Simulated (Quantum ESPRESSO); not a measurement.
# CdSe (Cadmoselite): functionals and potentials for phonons, part 5 of 5

How much do the vibrations of CdSe (Cadmoselite) move from one level of theory to another?

Quantum ESPRESSO 7.5; DFT LDA, scalar-relativistic, plane waves, GBRV ultrasoft pseudopotentials.

So far, highest mode moved by the LO-TO term (cm⁻¹): step 7 (the LO-TO splitting (1 0 0)) 189; step 8 (q direction 0×0×1) 189; step 9 (q direction 1×1×1) 189; step 17 (PBE GBRV ultrasoft, cell volume +9.7 %, q direction 0×0×1) 174.

The database entry behind the starting cell differs from later determinations by our own check (inner coordinate of an old entry), so it need not match the best structure at ambient conditions.

## Step 19: Self-consistent run for the response, PBEsol, GBRV ultrasoft

Level of this step: DFT PBEsol, scalar-relativistic, plane waves, GBRV ultrasoft pseudopotentials (Quantum ESPRESSO).

Contents of scf.in:

```
&control
   calculation = 'scf'
   prefix = 'x'
   outdir = './tmp'
   pseudo_dir = './pseudo'
   tprnfor = .true.
   tstress = .true.
/
&system
   ibrav = 4
   celldm(1) = 8.13819169
   celldm(3) = 1.6313122
   nat = 4
   ntyp = 2
   ecutwfc = 40.0
   ecutrho = 240.0
   occupations = 'fixed'
   nbnd = 20
/
&electrons
   conv_thr = 1.0d-12
   mixing_beta = 0.7
   electron_maxstep = 100
/
ATOMIC_SPECIES
 Cd    112.4140  Cd.upf
 Se     78.9710  Se.upf
ATOMIC_POSITIONS crystal
 Cd     0.333333333   0.666666667   0.004609008
 Cd     0.666666667   0.333333333   0.504609008
 Se     0.333333333   0.666666667   0.380390992
 Se     0.666666667   0.333333333   0.880390992
K_POINTS automatic
 6 6 4 0 0 0
```

On the command line:

```bash
OMP_NUM_THREADS=1 mpirun -n 8 pw.x -nk 8 -in scf.in > scf.out
```

The program printed:

```text
[banners, grids, parts of the stress and lines that vanish by symmetry left out]
[banner, memory and clock lines left out]
Program PWSCF v.7.5

[...]
kinetic-energy cutoff     =      40.0000  Ry
     charge density cutoff     =     240.0000  Ry
     scf convergence threshold =      1.0E-12
[...]
Exchange-correlation= SLA  PW   PSX  PSC
                           (   1   4  10   8   0   0   0)
[...]
12 Sym. Ops. (no inversion) found ( 6 have fractional translation)
[...]
number of k points=    21
[...]
End of self-consistent calculation
[...]
highest occupied, lowest unoccupied level (ev):     5.1657    5.6700
!    total energy              =    -315.74202887 Ry
[...]
convergence has been achieved in  13 iterations
[...]
atom    1 type  1   force =     0.00000000    0.00000000    0.00001953
     atom    2 type  1   force =     0.00000000    0.00000000    0.00001953
     atom    3 type  2   force =     0.00000000   -0.00000000   -0.00001953
     atom    4 type  2   force =    -0.00000000   -0.00000000   -0.00001953
     Total force =     0.000039     Total SCF correction =     0.000000
[...]
total   stress  (Ry/bohr**3)                   (kbar)     P=       -0.91
[...]
XML data file, charge density, pseudopotentials, collected wavefunctions
```

Elapsed: 11 s, on 8 MPI ranks of Arm Neoverse V1, shared host; 86 s of CPU time.

This step gave:

```
pressure          : -0.09067 GPa
gap on the k-mesh : 0.5043 eV
```

## Step 20: Zone-centre response, PBEsol, GBRV ultrasoft

It starts from a fresh copy of the ground state of step 19.

Contents of ph.in:

```
phonons
&inputph
   prefix = 'x'
   outdir = './tmp'
   fildyn = 'g.dyn'
   tr2_ph = 1.0d-18
   epsil = .true.
/
0.000000000000 0.000000000000 0.000000000000
```

On the command line:

```bash
OMP_NUM_THREADS=1 mpirun -n 8 ph.x -nk 8 -in ph.in > ph.out
```

The program printed:

```text
[banners, grids, parts of the stress and lines that vanish by symmetry left out]
[banner, memory and clock lines left out]
Program PHONON v.7.5

[...]
Exchange-correlation= PBESOL
                           (   1   4  10   8   0   0   0)
[...]
kinetic-energy cut-off    =      40.0000  Ry
     charge density cut-off    =     240.0000  Ry
     convergence threshold     =      1.0E-18
[...]
Exchange-correlation= PBESOL
                           (   1   4  10   8   0   0   0)
[...]
q = (   0.0000000   0.0000000   0.0000000 )
     13 Sym.Ops. (with q -> -q+G )
     G cutoff =  402.6311  (  47831 G-vectors)     FFT grid: ( 45, 45, 72)
     G cutoff =  268.4207  (  26069 G-vectors)  smooth grid: ( 36, 36, 54)
     number of k points=    21
[...]
Mode symmetry, C_6v (6mm)  point group:
[...]
Dielectric constant
[...]
End of electric fields calculation
          Dielectric constant in cartesian axis
[...]
freq (    2) =      -0.053891 [THz] =      -1.797620 [cm-1]
     freq (    3) =       0.081118 [THz] =       2.705803 [cm-1]
     freq (    4) =       0.970849 [THz] =      32.384024 [cm-1]
     freq (    5) =       0.970849 [THz] =      32.384024 [cm-1]
     freq (    6) =       3.625918 [THz] =     120.947592 [cm-1]
     freq (    7) =       4.954540 [THz] =     165.265672 [cm-1]
     freq (    8) =       5.081019 [THz] =     169.484540 [cm-1]
     freq (    9) =       5.081019 [THz] =     169.484540 [cm-1]
     freq (   10) =       5.170576 [THz] =     172.471855 [cm-1]
     freq (   11) =       5.170576 [THz] =     172.471855 [cm-1]
     freq (   12) =       5.539333 [THz] =     184.772253 [cm-1]
[...]
Mode symmetry, C_6v (6mm)  point group:
     freq (   1-   2) =         -1.8  [cm-1]   --> E_1             I+R
     freq (   3-   3) =          2.7  [cm-1]   --> A_1             I+R
     freq (   4-   5) =         32.4  [cm-1]   --> E_2             R
     freq (   6-   6) =        120.9  [cm-1]   --> B_1
     freq (   7-   7) =        165.3  [cm-1]   --> A_1             I+R
     freq (   8-   9) =        169.5  [cm-1]   --> E_1             I+R
     freq (  10-  11) =        172.5  [cm-1]   --> E_2             R
     freq (  12-  12) =        184.8  [cm-1]   --> B_1
```

It took 6.1 min on 8 MPI ranks.

Read from the output:

- miss of the charge sum rule: 0.3092 e
- largest acoustic frequency at the zone centre before the sum rule: 2.71 cm⁻¹
- highest optical zone-centre mode (no LO-TO term): 184.8 cm⁻¹
- lowest optical zone-centre mode: 32.38 cm⁻¹
- mean high-frequency dielectric constant: 20.63
- largest Born charge in size (third of the trace): 2.521 e

Born charge (rows field, columns displacement), before the sum rule (e), principal values of the symmetric part by kind of site:

| atom | atoms with these values | low | middle | high | mean |
| --- | --- | --- | --- | --- | --- |
| Cd1 | 2 | 2.35 | 2.35 | 2.47 | 2.39 |
| Se3 | 2 | -2.55 | -2.51 | -2.51 | -2.52 |

In full for Cd1:

```
2.35 0.00 0.00
0.00 2.35 0.00
0.00 0.00 2.47
```

The acoustic modes at Γ come out as far as 2.7 cm⁻¹ from zero, where they should vanish, a small numerical error; the Born charges miss their sum rule by 0.31 e, too much: mesh or cutoff is short for the field response.

## Step 21: Modes with the sum rule, PBEsol, GBRV ultrasoft

Contents of dynmat.in:

```
&input
   fildyn = 'g.dyn'
   asr = 'crystal'
   fileig = 'dynmat.eig'
   lperm = .true.
/
```

On the command line:

```bash
dynmat.x -in dynmat.in > dynmat.out
```

The program printed:

```text
[banners, grids, parts of the stress and lines that vanish by symmetry left out]
[banner, memory and clock lines left out]
Program DYNMAT v.7.5

     Reading Dynamical Matrix from file g.dyn
     ...Force constants read
     ...epsilon and Z* read
     Acoustic Sum Rule: || Z*(ASR) - Z*(orig)|| =    2.342198E-01
     Acoustic Sum Rule: ||dyn(ASR) - dyn(orig)||=    1.350683E-04
     A direction for q was not specified:TO-LO splitting will be absent

     Polarizability (A^3 units)
     multiply by 0.132591 for Clausius-Mossotti correction
       184.687218   -0.000000   -0.000000
         0.000000  184.687218   -0.000000
[...]
IR activities are in (D/A)^2/amu units

# mode   [cm-1]    [THz]      IR
    1      0.00    0.0000    0.0000
    2      0.00    0.0000    0.0000
[...]
11    172.47    5.1706    0.0000
   12    184.77    5.5393    0.0000

Electronic dielectric permittivity tensor (relative, adimensional)
[...]
... with zone-center polar mode contributions
[...]
-0.000000   25.429455   -0.000000
         0.000000   -0.000000   23.077080

[end of the log left out, with the tail of the file of modes that dynmat.x writes under the same name]
```

The job ended after 0.46 s (1 thread).

Read from the output:

```
mean static dielectric constant : 24.65
```

Unit eigenvectors of the mass-weighted matrix after the sum rule; no LO-TO term. Modes at Γ, with each element's share of the kinetic energy:

```csv
mode,frequency (cm⁻¹),Cd %,Se %
1,0.0,59,41
2,0.0,59,41
3,0.0,59,41
4,32.4,65,35
5,32.4,65,35
6,121.0,85,15
7,165.2,41,59
8,169.5,41,59
9,169.5,41,59
10,172.5,35,65
11,172.5,35,65
12,184.8,15,85
```

With PBEsol and GBRV ultrasoft the highest optical mode lies at 185 cm⁻¹, -4.6 % from the first level, in a cell 4.0 % larger.

## Step 22: Check by a frozen phonon, PBEsol, GBRV ultrasoft

The atoms are moved along one mode, by 0.015 Å at most in any Cartesian component, and the restoring forces give its frequency without the response code: a check of the response kernel of this functional.

Contents of frozen.in:

```
&control
   calculation = 'scf'
   prefix = 'x'
   outdir = './tmp'
   pseudo_dir = './pseudo'
   tprnfor = .true.
/
&system
   ibrav = 4
   celldm(1) = 8.13819169
   celldm(3) = 1.6313122
   nat = 4
   ntyp = 2
   ecutwfc = 40.0
   ecutrho = 240.0
   occupations = 'fixed'
   nbnd = 20
/
&electrons
   conv_thr = 1.0d-11
   mixing_beta = 0.7
   electron_maxstep = 100
/
ATOMIC_SPECIES
 Cd    112.4140  Cd.upf
 Se     78.9710  Se.upf
ATOMIC_POSITIONS crystal
 Cd     0.333333333   0.666666667   0.003867759
 Cd     0.666666667   0.333333333   0.505350256
 Se     0.333333333   0.666666667   0.382526126
 Se     0.666666667   0.333333333   0.878255858
K_POINTS automatic
 6 6 4 0 0 0
```

On the command line:

```bash
OMP_NUM_THREADS=1 mpirun -n 8 pw.x -nk 8 -in frozen.in > frozen.out
```

The program printed:

```text
[banners, grids, parts of the stress and lines that vanish by symmetry left out]
[banner, memory and clock lines left out]
Program PWSCF v.7.5

[...]
kinetic-energy cutoff     =      40.0000  Ry
     charge density cutoff     =     240.0000  Ry
     scf convergence threshold =      1.0E-11
[...]
Exchange-correlation= SLA  PW   PSX  PSC
                           (   1   4  10   8   0   0   0)
[...]
6 Sym. Ops. (no inversion) found
[...]
number of k points=    24
[...]
End of self-consistent calculation
[...]
highest occupied, lowest unoccupied level (ev):     5.1661    5.6698
!    total energy              =    -315.74183672 Ry
[...]
convergence has been achieved in  13 iterations
[...]
atom    1 type  1   force =     0.00000000   -0.00000000    0.00272454
     atom    2 type  1   force =     0.00000000   -0.00000000   -0.00299928
     atom    3 type  2   force =     0.00000000    0.00000000   -0.00565030
     atom    4 type  2   force =     0.00000000    0.00000000    0.00592504
     Total force =     0.009135     Total SCF correction =     0.000003

     XML data file, charge density, pseudopotentials, collected wavefunctions
```

Wall time 9.6 s (8 MPI ranks); 76 s of CPU time.

Numbers from this step:

| Item | Value |
| --- | --- |
| gap on the k-mesh | 0.5037 eV |
| frequency from the forces | 184.8 cm⁻¹ |
| frequency from linear response | 184.8 cm⁻¹ |

The forces give 184.8 cm⁻¹ against 184.8 cm⁻¹ from linear response after the sum rule.

## Step 23: A frozen mode, PBEsol, GBRV ultrasoft

The atoms are moved along one mode, by 0.015 Å at most in any Cartesian component, and the restoring forces give its frequency without the response code: a check of the response kernel of this functional.

Edit frozen.in of step 22 so:

```diff
@@ -27,6 +27,6 @@
 ATOMIC_POSITIONS crystal
- Cd     0.333333333   0.666666667   0.003867759
- Cd     0.666666667   0.333333333   0.505350256
- Se     0.333333333   0.666666667   0.382526126
- Se     0.666666667   0.333333333   0.878255858
+ Cd     0.337087759   0.667209378   0.004609008
+ Cd     0.662912241   0.332790622   0.504609008
+ Se     0.330042141   0.666190808   0.380390992
+ Se     0.669957859   0.333809192   0.880390992
 K_POINTS automatic
```

The program printed:

```text
[banners, grids, parts of the stress and lines that vanish by symmetry left out]
[banner, memory and clock lines left out]
Program PWSCF v.7.5

[...]
kinetic-energy cutoff     =      40.0000  Ry
     charge density cutoff     =     240.0000  Ry
     scf convergence threshold =      1.0E-11
[...]
Exchange-correlation= SLA  PW   PSX  PSC
                           (   1   4  10   8   0   0   0)
[...]
2 Sym. Ops. (no inversion) found ( 1 have fractional translation)
[...]
number of k points=    60
[...]
End of self-consistent calculation
[...]
highest occupied, lowest unoccupied level (ev):     5.1685    5.6699
!    total energy              =    -315.74201762 Ry
[...]
convergence has been achieved in  13 iterations
[...]
atom    1 type  1   force =    -0.00025288   -0.00003059    0.00004027
     atom    2 type  1   force =     0.00025288    0.00003059    0.00004027
     atom    3 type  2   force =     0.00015664    0.00002267   -0.00004027
     atom    4 type  2   force =    -0.00015664   -0.00002267   -0.00004027
     Total force =     0.000432     Total SCF correction =     0.000001

     XML data file, charge density, pseudopotentials, collected wavefunctions
```

Wall time 22 s (8 MPI ranks); 2.9 min of CPU time.

Read from the output:

```yaml
gap_on_the_k_mesh: 0.5014 eV
frequency_from_the_forces: 32.4 cm⁻¹
frequency_from_linear_response: 32.4 cm⁻¹
```

The forces give 32.4 cm⁻¹ against 32.4 cm⁻¹ from linear response after the sum rule.

## Step 24: Modes along a direction of q (0 0 1)

Contents of dynmat.in:

```
&input
   fildyn = 'g.dyn'
   asr = 'crystal'
   fileig = 'dynmat.eig'
   q(1) = 0.0
   q(2) = 0.0
   q(3) = 1.0
/
```

On the command line:

```bash
dynmat.x -in dynmat.in > dynmat.out
```

The program printed:

```text
[banners, grids, parts of the stress and lines that vanish by symmetry left out]
[banner, memory and clock lines left out]
Program DYNMAT v.7.5

     Reading Dynamical Matrix from file g.dyn
     ...Force constants read
     ...epsilon and Z* read
     Acoustic Sum Rule: || Z*(ASR) - Z*(orig)|| =    2.342198E-01
     Acoustic Sum Rule: ||dyn(ASR) - dyn(orig)||=    1.350683E-04

     Polarizability (A^3 units)
     multiply by 0.132591 for Clausius-Mossotti correction
       184.687218   -0.000000   -0.000000
         0.000000  184.687218   -0.000000
         0.000000   -0.000000  159.313027

     IR activities are in (D/A)^2/amu units

# mode   [cm-1]    [THz]      IR
    1     -0.00   -0.0000    0.0000
    2     -0.00   -0.0000    0.0000
[...]
11    183.37    5.4973    6.2629
   12    184.77    5.5393    0.0000

[end of the log left out, with the tail of the file of modes that dynmat.x writes under the same name]
```

Run time: 0.45 s. Hardware: 1 thread.

Numbers from this step:

```
highest mode moved by the LO-TO term : 183.4 cm⁻¹
```

Zone-centre frequencies as printed; negative means imaginary. Modes:

| mode | frequency (cm⁻¹) |
| --- | --- |
| 1 | 0 |
| 2 | 0 |
| 3 | 0 |
| 4 | 32.38 |
| 5 | 32.38 |
| 6 | 121 |
| 7 | 169.5 |
| 8 | 169.5 |
| 9 | 172.5 |
| 10 | 172.5 |
| 11 | 183.4 |
| 12 | 184.8 |

The field moves one mode, from 165 to 183 cm⁻¹; the others stay.

## Step 25: All levels side by side

Crystal sum rule. Levels:

```
functional      potentials  ecutwfc (Ry)  k mesh  volume (Å³/atom)  pressure (GPa)  gap (eV)  optical mode 1 (cm⁻¹)  optical mode 2 (cm⁻¹)  optical mode 3 (cm⁻¹)  optical mode 4 (cm⁻¹)  optical mode 5 (cm⁻¹)  optical mode 6 (cm⁻¹)  optical mode 7 (cm⁻¹)  optical mode 8 (cm⁻¹)  optical mode 9 (cm⁻¹)  mean ε∞  CPU time (s)
       LDA  GBRV ultrasoft            40   6x6x4             27.12            0.07     0.427                  31.63                  31.63                    125                  174.8                  178.6                  178.6                    182                    182                  193.6     29.9          2752
       PBE  GBRV ultrasoft            40   6x6x4             29.75            0.02     0.516                  34.13                  34.13                  117.4                  153.6                  157.8                  157.8                  160.1                  160.1                  174.7     18.7          3230
    PBEsol  GBRV ultrasoft            40   6x6x4             28.21           -0.09     0.504                  32.38                  32.38                    121                  165.2                  169.5                  169.5                  172.5                  172.5                  184.8    20.63          2985
```

## Step 26: Summary of results

| Quantity | Value |
| --- | --- |
| space group after relaxation | P6_3mc |
| volume per atom | 27.1 Å³ |
| gap on the k-mesh | 0.427 eV |
| highest optical zone-centre mode (no LO-TO term) | 193.6 cm⁻¹ |
| lowest optical zone-centre mode | 31.6 cm⁻¹ |
| highest mode moved by the LO-TO term (probably not converged in the k mesh) | 188.9 cm⁻¹ |
| mean high-frequency dielectric constant (probably not converged in the k mesh) | 29.9 |
| largest Born charge in size (third of the trace) (probably not converged in the k mesh) | 2.60 e |
| mean static dielectric constant (probably not converged in the k mesh) | 33.8 |
| imaginary optical modes at the zone centre, first level (no q mesh in this session) | none |
| highest listed optical mode, LDA with GBRV ultrasoft | 193.6 cm⁻¹ |
| highest listed optical mode, PBE with GBRV ultrasoft | 174.7 cm⁻¹ |
| highest listed optical mode, PBEsol with GBRV ultrasoft | 184.8 cm⁻¹ |

What this shows: Counted from their means, the levels span 9.3 % in volume and 10.3 % in the highest listed mode. Levels with a larger cell give a softer mode. ε∞ runs from 18.70 to 29.90 over the levels. At the LDA level the optical modes of CdSe (Cadmoselite) at the zone centre (no LO-TO term) run from 32 to 194 cm⁻¹. Along the directions run, the highest mode that the macroscopic field moves lies at 189 cm⁻¹. Lattice motion raises the mean dielectric constant from 29.90 to 33.84. The Born charges miss their sum rule by 0.39 e, a sign that the k mesh or the cutoff is short for the field response. ε∞, the Born charges and what follows from them are probably not converged in the k mesh. Of the 9 optical modes, 4 are Raman active alone, 2 are silent and 3 are both infrared and Raman active. These are harmonic frequencies at zero temperature: anharmonic shifts and linewidths and thermal expansion are left out.

[Host names and launcher messages were left out of these logs when they were recorded.]

[Logs are printed without paths, hosts, clocks, repeated set-up lines and the standing remarks that a program may print on its own settings, such as how far it seeks lower states.]

[Hosts, paths, dates, database ids (printed as entryN), source tags and the programs' standing remarks are cut or masked in the printed files.]
